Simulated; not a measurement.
# Charge state +1 of Si_Zn in ZnS (F-43m), part 2 of 2

One charge state (+1) of a substitutional impurity in ZnS (F-43m), run in a cell of 54 host atoms with 1 Zn taken out and 1 Si put in.

Plane-wave PAW DFT, r2SCAN; relaxation and single points of a defect supercell at fixed charge in a uniform background.

So far: The structure; Relaxation, r2SCAN.

## 3. Single point on the relaxed structure

Level of this step: plane-wave PAW DFT, r2SCAN; single point of a charged defect supercell on the structure relaxed with r2SCAN; PAW set soft_1.

The relaxed structure is kept and the sampling changed to a 2×2×2 shifted mesh. This run also reports how far each state near the gap is spread, and the spin density at the nuclei.

The sampling is now a 2×2×2 shifted mesh.

qp1_M1.point/input.yaml reads:

```yaml
crystal:
  checkpoint: "../qp1_M1.relax.run"
  host: checkpoint
total_charge: 1
basis:
  ecutwfc: 500
  xc_grid: 2
hamiltonian:
  xc: r2scan
  pseudopotentials: { kind: paw, paw: { folder: soft_1 } }
kpoints:
  mp_grid: { grid: [2, 2, 2], shift: [0.5, 0.5, 0.5] }
magnetization:
  spin_polarized: true
  initial_magnetization: 1
  spin_locking: { lock_magnetization: hard }
scf:
  occupations: { method: fermi_dirac, width: 0.01 }
  max_iter: 80
output:
  forces: true
  eigenvalues: true
  charged_corrections:
    epsilon: 6.09
    static_epsilon: 9.21
    defect_position: [0.666667, 0.333333, 0.666667]
  eigenstates: { localisation: true }
  populations: true
  efg: {}
  band_densities: [{ bands: [v1, v1] }, { bands: [c1, c1] }]
  write_density: true
  write_potential: true
  volumetric_format: npy
checkpoint:
  read: "../qp1_M1.relax.run"
  write: "../qp1_M1.point.run"
  compress: false
  write_wavefunctions: false
  write_every: 100000
```

Launch:

```
$ dft run input.yaml --threads 4 --pin off --max-ram 15073MiB --backend cpu --events-out ev --progress --plain --runs-dir out
```

Numbers of over 12 decimals in the logs are rounded to 6 here.

Output:

```text
[...]
crystal.checkpoint: the structure is that of <dir>, a `relax` run, at its step 8: its result, under r2scan at a charge of 1 e; 54 atoms read, 0 with a starting moment; crystal.structure_sha256 for this input is
[...]
Crystal: 54 atoms, lattice volume = 1057.178 Å³
Basis set: ecut = 500 eV, 26813 PW (Γ), exchange–correlation on 180×180×180 points (8 copies of the dense FFT grid, shifted against one another)
Bands: 293, of which v1, the nominal top of the filled ones, is band 239 counted from 1 (238 counted from 0)
Symmetry: 1 space group operations
[...]
k-points: 4 of 8 (time reversal used)
[...]
Stability of the state it starts from, as read at its close in the collinear treatment: not read, because the mixer in use, unlike msr1, does not test its closes by its own steps (another_mixer); its run was given moments
Starting moments: Σ|m| = 1 μB on 54 of 54 sites; this step starts from the density that it was given
[...]
SCF iter  12: F=-111620.653882 eV  HF=-111620.653882 eV  |F-HF|=2.74e-9  |Δ(HF+E_count)|=   1.53e-8  Δρ=6.46e-7 (↑6.46e-7 ↓6.45e-7)  dr2=1.45e-8  dr2_τ=1.07e-10  dr2_m=2.26e-10  M=1.000 μB ∫|m|=1.118 μB  ethr=9.97e-12  ⟨swp⟩=8.4  Hψ=15309  notcnv=0
SCF 1 converged in 12 iterations: F = -111620.653882 eV  dr2 = 1.45e-8
[...]
this state was not tested for a lower state beside it, because the mixer in use, unlike msr1, does not test its closes by its own steps (another_mixer; see scf.mixing.algorithm and scf.lower_state_search)
SCF converged after 12 iterations
Magnetization: 1.0000 μB (239.0000 up, 238.0000 down)
Absolute magnetization: 1.1215 μB (∫|ρ↑−ρ↓|, with the PAW one-centre terms)
[...]
Per-site moments (μB) at R_I (Å): [(3.843527359514126e-5, 0.959976), (0.011308, 0.956679), (4.165013880246411e-5, 0.956007), [... 51 left out ...]
Free energy (F): -111620.653882 eV
[...]
Internal energy: -111620.653882 eV  (E = F + TS)
E sigma→0 (E₀):  -111620.653882 eV
Fermi energy:    7.970081 (↑ 8.287299, ↓ 6.814599) eV
[...]
--- Forces (eV/Å), atoms counted from 1 ---
  atom   1  Zn     0.03091794     0.01986227     0.03057453
  atom   2  S     -0.01149970    -0.02844783    -0.01136951
  [... 8 atoms left out ...]
  atom  11  Zn     0.01649420     0.00736818     0.00808962
  [... 10 atoms left out ...]
  atom  22  S     -0.17709829    -0.16836704    -0.17284199
  [... 1 atom left out ...]
  atom  24  S      0.11738253     0.11855874    -0.23012092
  [... 3 atoms left out ...]
  atom  28  S      0.11306452    -0.21830404     0.11648303
  atom  29  Zn     0.00211841     0.04610127     0.04770637
  [... 10 atoms left out ...]
  atom  40  S     -0.22629362     0.11302452     0.11613665
  atom  41  Zn     0.05487467    -0.00283854     0.05400178
  [... 1 atom left out ...]
  atom  43  Zn     0.00729739     0.00568912     0.01426961
  [... 1 atom left out ...]
  atom  45  Zn     0.05483649     0.05277618    -0.00127830
  [... 1 atom left out ...]
  atom  47  Si     0.05350793     0.04447492     0.05833777
  [... 7 atoms left out ...]
  max |Σ_I F_I| component: 4.14e-4 eV/Å
--- PAW observables at the nuclei: V_zz in 10²¹ V/m², potentials from the cell's mean, atoms counted from 1 ---
  [... 20 lines on atoms farther from the defect left out ...]
  atom  11  Zn V_zz =    +1.893271   η = 0.4202   by run symmetry: allowed
            electrostatic potential = -3942.304717 V   contact ρ = 169877.556846 e/Å³   contact ρ_s (e/Å³): all electrons -0.057925, valence -0.055248
  [... 20 lines on atoms farther from the defect left out ...]
  atom  22  S  V_zz =    +8.987084   η = 0.0044   by run symmetry: allowed
[...]
atom  24  S  V_zz =    +5.737934   η = 0.0022   by run symmetry: allowed
[...]
atom  28  S  V_zz =    +5.662389   η = 0.0033   by run symmetry: allowed
[...]
atom  29  Zn V_zz =    +3.873978   η = 0.4127   by run symmetry: allowed
[...]
atom  40  S  V_zz =    +5.681455   η = 0.0015   by run symmetry: allowed
[...]
atom  41  Zn V_zz =    +3.990631   η = 0.3945   by run symmetry: allowed
[...]
atom  43  Zn V_zz =    +1.932824   η = 0.4247   by run symmetry: allowed
[...]
atom  45  Zn V_zz =    +3.987330   η = 0.3978   by run symmetry: allowed
[...]
atom  47  Si V_zz =    -1.239211   η = 0.0252   by run symmetry: allowed
[...]
--- Charged-cell corrections in eV (Makov–Payne, q = +1.000 e, ε = 6.090 of the electrons, 9.210 with the ions) ---
[...]
E_corr1          = +0.335193  (monopole, q²α_M/2εL)
  F Makov-Payne    = n/a  (the rows are of the electrons' constant alone; dft place-levels tells what screens the charge)
[...]
--- Band table (eV; the first three rows and the last of 8) ---
[...]
[... further k-points left out ...]
--- Löwdin populations: 54 sites ---
  site symbol       q [e]    m [muB]
     0     Zn     10.6705     0.0000
     1      S      7.1175     0.0096
  [... 8 atoms left out ...]
    10     Zn     10.6750    -0.0008
  [... 10 atoms left out ...]
    21      S      6.7395     0.0148
  [... 1 atom left out ...]
    23      S      6.7856     0.1402
  [... 3 atoms left out ...]
    27      S      6.7881     0.1430
    28     Zn     10.6784     0.0015
  [... 10 atoms left out ...]
    39      S      6.7873     0.1421
    40     Zn     10.6786     0.0015
  [... 1 atom left out ...]
    42     Zn     10.6751    -0.0008
  [... 1 atom left out ...]
    44     Zn     10.6786     0.0015
  [... 1 atom left out ...]
    46     Si      3.5244     0.4131
  [... 7 atoms left out ...]
  spilling = 0.010582 (of n_electrons = 477.000000)
--- Band densities, each state counted as filled ---
  window                                       electrons  max residual (eV)  cut levels
  bands: [v1, v1]                    1.000000 + 1.000000             4.1e-4           0
  bands: [c1, c1]                    1.000000 + 1.000000             3.1e-4           0
```

It took 9.1 min on 4 threads of Intel Xeon Platinum 8259CL at 2.50GHz (Skylake/Cascade Lake), shared host; peak memory 8.1 GiB; 33 min of CPU time.

Under r2SCAN at a 2×2×2 shifted mesh the largest force component on this structure is 0.23 eV/Å, so it isn't at rest in these settings.

From eigenstates.tsv, first k-point; energies on the run's zero. The participation number counts the atoms that a state is spread over, of 54; bands count from 0.

```csv
spin,band,energy (eV),occupation,participation,largest share on,share
down,232,4.888,1.00,36.3,S10,0.04
down,233,5.009,1.00,38.3,S14,0.05
down,234,5.065,1.00,40.3,S32,0.04
down,235,5.065,1.00,40.3,S14,0.04
down,236,5.486,1.00,37.7,S50,0.05
down,237,5.486,1.00,37.7,S8,0.05
down,238,8.136,0.00,11.1,Si47,0.22
down,239,8.895,0.00,46.6,Si47,0.05
down,240,9.281,0.00,13.7,Si47,0.21
down,241,9.284,0.00,13.7,Si47,0.21
down,242,9.295,0.00,19.6,Si47,0.16
up,233,5.000,1.00,37.4,S14,0.05
up,234,5.057,1.00,39.9,S32,0.04
up,235,5.057,1.00,39.9,S14,0.04
up,236,5.478,1.00,37.1,S50,0.05
up,237,5.479,1.00,37.1,S8,0.05
up,238,7.394,1.00,7.3,Si47,0.27
up,239,8.771,0.00,40.4,Si47,0.07
up,240,9.099,0.00,15.6,Si47,0.20
up,241,9.131,0.00,11.3,Si47,0.24
up,242,9.132,0.00,11.2,Si47,0.24
up,243,9.543,0.00,46.1,Zn43,0.03
```

Under r2SCAN at the first k-point of a 2×2×2 shifted mesh, the highest filled state is spin up, spread over 7 of 54 atoms, and the lowest empty one, 0.74 eV above it, is spin down, spread over 11 of 54 atoms.

Löwdin populations of the atoms near the centre, and their excess over far atoms of the same element, which can also hold differences between inequivalent host sites (the log counts sites from 0):

```
atom  distance from the centre (Å)  electrons  excess
Si47                          0.18      3.524       -
 S22                          2.06      6.739  -0.383
 S24                          2.35      6.786  -0.336
 S40                          2.35      6.787  -0.335
 S28                          2.36      6.788  -0.334
Zn29                          3.80     10.678   0.007
Zn41                          3.80     10.679   0.008
Zn45                          3.80     10.679   0.008
```

The largest moments in the atoms' spheres: Si47 0.21, S28 0.10, S40 0.10, S24 0.10, S22 0.02, S16 0.01 μB.

Isotropic hyperfine couplings from the contact spin densities (Fermi contact term with core polarisation, no dipolar part), the largest:

| atom | isotope | distance from the centre (Å) | contact spin density (e/Å³) | A (MHz) |
| --- | --- | --- | --- | --- |
| Si47 | 29Si | 0.18 | 13.9 | -1826.0 |
| S28 | 33S | 2.36 | 2.35 | 119.8 |
| S40 | 33S | 2.35 | 2.35 | 119.5 |
| S24 | 33S | 2.35 | 2.32 | 118.2 |
| S16 | 33S | 5.88 | 0.349 | 17.8 |
| S32 | 33S | 5.88 | 0.344 | 17.5 |
| S2 | 33S | 5.88 | 0.342 | 17.4 |
| Zn5 | 67Zn | 3.87 | 0.362 | 15.0 |
| Zn37 | 67Zn | 3.87 | 0.359 | 14.9 |
| Zn35 | 67Zn | 3.88 | 0.359 | 14.9 |

Spin density in the ac plane at fractional y = 0.333, through the centre, with atoms of Zn and Si within 0.45 Å of it.

Values in e/Å³, 13 rows by 16 columns, each cell a mean:
```
0.00 0.00 0.00 0.00 0.00 0.00 0.00 0.00 0.00 0.00 0.00 0.00 0.00 0.00 0.00 0.00
0.00 0.00 0.00 0.00 0.00 0.00 0.00 0.00 0.02 0.02 0.00 0.00 0.00 0.00 0.00 0.00
0.00 0.00 0.00 0.00 0.00 0.00 0.00 0.00 0.00 0.00 0.02 0.02 0.00 0.00 0.00 0.00
0.00 0.00 0.00 0.00 0.00 0.00 0.00 0.00 0.00 0.01 0.06 0.12 0.04 0.00 0.00 0.00
0.00 0.00 0.00 0.00 0.00 0.00 0.00 0.00 0.00 0.00 0.02 0.05 0.04 0.00 0.00 0.00
0.00 0.00 0.00 0.00 0.00 0.00 0.00 0.00 0.00 0.01 0.00 0.01 0.00 0.01 0.02 0.00
0.00 0.00 0.00 0.00 0.00 0.00 0.00 0.00 0.00 0.00 0.00 0.00 0.00 0.00 0.01 0.00
0.00 0.00 0.00 0.00 0.00 0.00 0.00 0.00 0.00 0.00 0.00 0.00 0.00 0.00 0.00 0.00
0.00 0.00 0.00 0.00 0.00 0.00 0.00 0.00 0.00 0.00 0.00 0.00 0.00 0.00 0.00 0.00
0.00 0.00 0.00 0.00 0.00 0.00 0.00 0.00 0.00 0.00 0.00 0.00 0.00 0.00 0.00 0.00
0.00 0.00 0.00 0.00 0.00 0.00 0.00 0.00 0.00 0.00 0.00 0.00 0.00 0.00 0.00 0.00
0.00 0.00 0.00 0.00 0.00 0.00 0.00 0.00 0.00 0.00 0.00 0.00 0.00 0.00 0.00 0.00
0.00 0.00 0.00 0.00 0.00 0.00 0.00 0.00 0.00 0.00 0.00 0.00 0.00 0.00 0.00 0.00
```
Columns run along a (11.4 Å), rows up along c (11.4 Å). Atoms in or near the plane, at fractional coordinates: Zn at (0.00, 0.00), Zn at (0.00, 0.33), Zn at (0.00, 0.67), Zn at (0.33, 0.00), Zn at (0.33, 0.33), Zn at (0.33, 0.67), Zn at (0.67, 0.00), Zn at (0.67, 0.33), Si at (0.67, 0.67).

Electrostatic potential energy in the ac plane at fractional y = 0.333, through the centre, with atoms of Zn and Si within 0.45 Å of it. With pseudopotentials it is smooth inside the atoms' cores, unlike the true potential.

Values in eV, 13 rows by 16 columns, each cell a mean:
```
-41  -9   5   2  -6 -36 -18   5   2   2 -25 -34   0   4   3 -17
  5   6   6  -6   0   6   6   7  -2  -3   6   5   7   3  -7   4
  9  10  10   7   3   7  10  10   8   2   3   8  10   9   5   5
-19   6  10   6 -26 -32   0   9   8  -8 -22 -11   7   9   0 -31
-51 -11   7   5 -13 -49 -25   6   2  -2 -18 -24  -4   6   4 -28
 -4   1   5  -8  -1   1  -1   6  -5 -16   0  -2   3   1  -5   3
  9  10   9   5   2   8  10  10   8   2   5   9   9   8   2   5
  0   9  10   6 -11 -10   7  10   8  -2 -14   3  10   9   4 -11
-48  -4   8   7 -24 -55 -20   7   8  -6 -51 -39   3   8   2 -41
-26  -9   4  -4   1 -16 -14   5  -3  -1  -8 -22   0   1  -2  -4
  8   8   8  -1   0   8   9   9   3  -3   6   8   9   6  -3   4
  7  10  10   6  -3   3   9  10   8   1  -1   8  10   9   5  -1
-33   3   9   4 -35 -45  -5   9   8 -13 -49 -23   7   9  -2 -43
```
Columns run along a (11.4 Å; values clipped at the 3rd and 97th percentile), rows up along c (11.4 Å). Atoms in or near the plane, at fractional coordinates: Zn at (0.00, 0.00), Zn at (0.00, 0.33), Zn at (0.00, 0.67), Zn at (0.33, 0.00), Zn at (0.33, 0.33), Zn at (0.33, 0.67), Zn at (0.67, 0.00), Zn at (0.67, 0.33), Si at (0.67, 0.67).

Valence density in the ac plane at fractional y = 0.333, through the centre, with atoms of Zn and Si within 0.45 Å of it. It is the smooth field of the valence electrons, not physical close to the nuclei.

Ten steps, logarithmic in the rise over the least value, from '0' (0 e/Å³) to '9' (30 e/Å³), each cell a mean:
```
87311111147852111111487421111136
33211222212321112221123211222212
11101222211000012222110001122221
00000112211000001222100000012221
00000001111000000111110000001111
10000001121100000011111000000111
42000001256410000011111100000135
96210001269851001111101111000148
87311111137852112222111111111126
33211222212321112222211111222211
00001122221000011232211001122221
00000112221000000122210000012221
00000001111000000011110000001111
10000001121100000001110000000111
41000001246410000012553100000134
96200001269851000013798410000148
97411111137862111112488521111126
34211222212332112222123321222212
11111122211110012222111111122221
00000112221000001222110000012221
00000001111000000111110000001111
10000001121000000011210000000111
41000001356310000013553100000245
95200001379841000013797310000259
```
Columns run along a (11.4 Å), rows up along c (11.4 Å). Atoms in or near the plane, at fractional coordinates: Zn at (0.00, 0.00), Zn at (0.00, 0.33), Zn at (0.00, 0.67), Zn at (0.33, 0.00), Zn at (0.33, 0.33), Zn at (0.33, 0.67), Zn at (0.67, 0.00), Zn at (0.67, 0.33), Si at (0.67, 0.67).

From the caveats of place-levels on the r2SCAN run of this state at a 2×2×2 shifted mesh, each cut to its opening words:

- charge +1 (1 μB): its alignment with the host at atomic sites is doubtful: the mean over the far sites moves by -0.0616 eV from their farther parts to their nearer, more than [...]
- charge +1 (1 μB): flagged: stability check not made

## 4. Results

| Property | Result |
| --- | --- |
| charge | +1 |
| total moment | 1.00 μB, locked in the input |
| energy gained in the first finished relaxation of this state as set up | 0.89 eV, from the randomly displaced start |
| largest displacement from the ideal sites | 0.28 Å |
| neighbours of Si47 | S 2.24, S 2.30, S 2.30, S 2.31, Zn 3.69, Zn 3.69, Zn 3.69 Å |
| move of Si47 off its site | 0.18 Å |
| highest filled state at the first k-point | spin up, spread over 7 of 54 atoms |
| lowest empty state at the first k-point | 0.74 eV above it, spin down, spread over 11 of 54 atoms |

In words: At charge +1 the cell relaxes by 0.89 eV from its start (a figure that depends in part on that start) in its first finished relaxation; after the last one (r2SCAN) atoms stand up to 0.28 Å from the ideal sites; at the first k-point the highest filled state is spread over 7 of 54 atoms and the lowest empty one lies 0.74 eV above it. place-levels (r2SCAN) holds charge +1 at 1 μB, and puts (+2/+1) at 2.04 eV (no change of the lowest state) and (+1/0) at 1.95 eV (no change of the lowest state) above the valence top, with a gap of 2.70 eV. The energy fell by 0.895 eV from the randomly displaced start; against the sites as typed, S22 ends farthest off, by 0.28 Å, once the mean shift is taken out. Against a neutral run at the same places, place-levels reads the difference in charge as narrow (1.36 Å where it is widest against the cell, wide from 1.62 Å); the carrier so read can be that of either run. What this leaves open: r2SCAN makes the gap too small and tends to spread out bound carriers; force components of up to 0.23 eV/Å remain in a run at the final settings.

[Logs are printed without paths, hosts, clocks, repeated set-up lines and the standing remarks that a program may print on its own settings, such as how far it seeks lower states.]

[Hosts, paths, dates, database ids (printed as entryN), source tags and the programs' standing remarks are cut or masked in the printed files.]

[A defect's name tells the site on which it was built; relaxed atoms can leave that site.]

[For some hosts the program warned that the k-mesh of the response run may be too coarse for force constants and the static dielectric constant; such warnings are not shown here.]
